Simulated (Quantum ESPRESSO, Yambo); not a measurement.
Two runs on BaTiO3 (P4mm).

The database entry behind the starting cell differs from later determinations by our own check (c/a about 0.6 % short), so it need not match the best structure at ambient conditions.

The structure is tetragonal, space group P4mm (No. 99). Conventional cell: a = 4.000 Å, b = 4.000 Å, c = 4.018 Å, α = 90.00°, β = 90.00°, γ = 90.00°. Nearest to Ba lie 12 O at 2.79 to 2.88 Å. Ti has 6 O at 1.85 to 2.17 Å nearest. Nearest to O lie 2 Ti at 1.85 to 2.17 Å and 4 Ba at 2.83 Å. O has 2 Ti at 2.00 Å and 4 Ba at 2.79 to 2.88 Å nearest. Farther neighbours and most contacts between anions are not listed.

```cif
data_structure
_symmetry_space_group_name_H-M 'P 1'
_symmetry_Int_Tables_number 1
_cell_length_a 3.9998
_cell_length_b 3.9998
_cell_length_c 4.0180
_cell_angle_alpha 90.000
_cell_angle_beta 90.000
_cell_angle_gamma 90.000
_cell_volume 64.28
loop_
_atom_site_label
_atom_site_type_symbol
_atom_site_fract_x
_atom_site_fract_y
_atom_site_fract_z
_atom_site_occupancy
Ba1 Ba 0.00000 0.00000 0.00072 1
Ti2 Ti 0.50000 0.50000 0.48563 1
O3 O 0.50000 0.50000 0.02534 1
O4 O 0.50000 0.00000 0.51565 1
O5 O 0.00000 0.50000 0.51565 1
```

Geometry: measured (diffraction); atoms relaxed with PBE. The runs that relaxed it are not among those shown. Spin-orbit coupling is left out unless a run names it.

The first (Yambo, G0W0 on PBE, norm-conserving files, 4×4×4 mesh, 87 bands, screening to 95.2 eV, Godby-Needs plasmon pole) moved the gap on the mesh from 1.84 eV to 3.34 eV.

**Question.** What gap does the second give (Yambo, evGW0 on PBE, norm-conserving files, 4×4×4 mesh, 87 bands, screening to 95.2 eV, Godby-Needs plasmon pole, carried to self-consistency)?

3.71 eV, that is +0.38 eV from the first. Updating the levels in G widens the gap a little.

The 4×4×4 mesh is coarse for this cell, which bears on the long-range parts of exchange and screening.

The many-body steps are scalar-relativistic: spin-orbit coupling is not in them.

Measured cost of this study's runs, whether or not they are used above (PBE, BaTiO3, 5 atoms, cutoff 76 Ry), all on 4 MPI ranks of Arm Neoverse V1, shared host:

| program | run | k-mesh | bands | wall time |
| --- | --- | --- | --- | --- |
| Quantum ESPRESSO's pw.x | SCF | 6×6×6 | – | 28 s |
| Quantum ESPRESSO's pw.x | states at fixed density | 4×4×4 | 87 | 16 s |

Each time is that of one step. Some steps read the files of earlier runs, which need not all be listed here.

[Paths, hosts, dates, memory and timing lines, banners, echoed tables and standing remarks are left out of the program output.]

[Logs are printed without paths, hosts, clocks, repeated set-up lines and the standing remarks that a program may print on its own settings, such as how far it seeks lower states.]

[Runs of the session that timed out or met a known fault of the program may be left out.]

[Hosts, paths, dates, database ids (printed as entryN), source tags and the programs' standing remarks are cut or masked in the printed files.]

[This study's Quantum ESPRESSO runs used version 7.5.]
